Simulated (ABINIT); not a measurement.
An input for ABINIT 10.8.3.22 (patched build) (BP (F-43m)):

```
acell 3*1.0 Angstrom
rprim 
  0.000000000000 2.269000000000 2.269000000000
  2.269000000000 0.000000000000 2.269000000000
  2.269000000000 2.269000000000 0.000000000000
ntypat 2
znucl 5 15
natom 2
typat 1 2
xred 
  0.000000000000 0.000000000000 0.000000000000
  0.250000000000 0.250000000000 0.250000000000
pp_dirpath "pseudos"
pseudos "B.upf, P.upf"
ecut 34
ngkpt 4 4 4
nshiftk 1
shiftk 0 0 0
kptopt 1
chksymbreak 0
iscf -2
irdden 1
istwfk *1
nband 111
nbdbuf 10
tolwfr 1e-09
nstep 60
prtvol 0
indata_prefix "in"
outdata_prefix "out"
tmpdata_prefix "tmp"
```

```sh
abinit run.abi > log
```

How long will it take on 1 MPI rank of Arm Neoverse V1, shared host, and how much memory?

It took 29 s; on shared hardware allow 14 s to 57 s. Peak host memory was 0.08 GiB.

[Paths, hosts, dates, memory and timing lines, banners, echoed tables and standing remarks are left out of the program output.]

[Logs are printed without paths, hosts, clocks, repeated set-up lines and the standing remarks that a program may print on its own settings, such as how far it seeks lower states.]

[Runs of the session that timed out or met a known fault of the program may be left out.]

[Hosts, paths, dates, database ids (printed as entryN), source tags and the programs' standing remarks are cut or masked in the printed files.]

[G0W0 gaps are taken among the corrected bands and points alone; a level outside them can change the order at an edge.]

[Where the unnamed code stands beside ABINIT at settings called matched, ABINIT's density can come from a denser mesh and the files from another edition; pairs whose starting gaps differed by over 0.03 eV were left out, so agreement reads better than it is.]
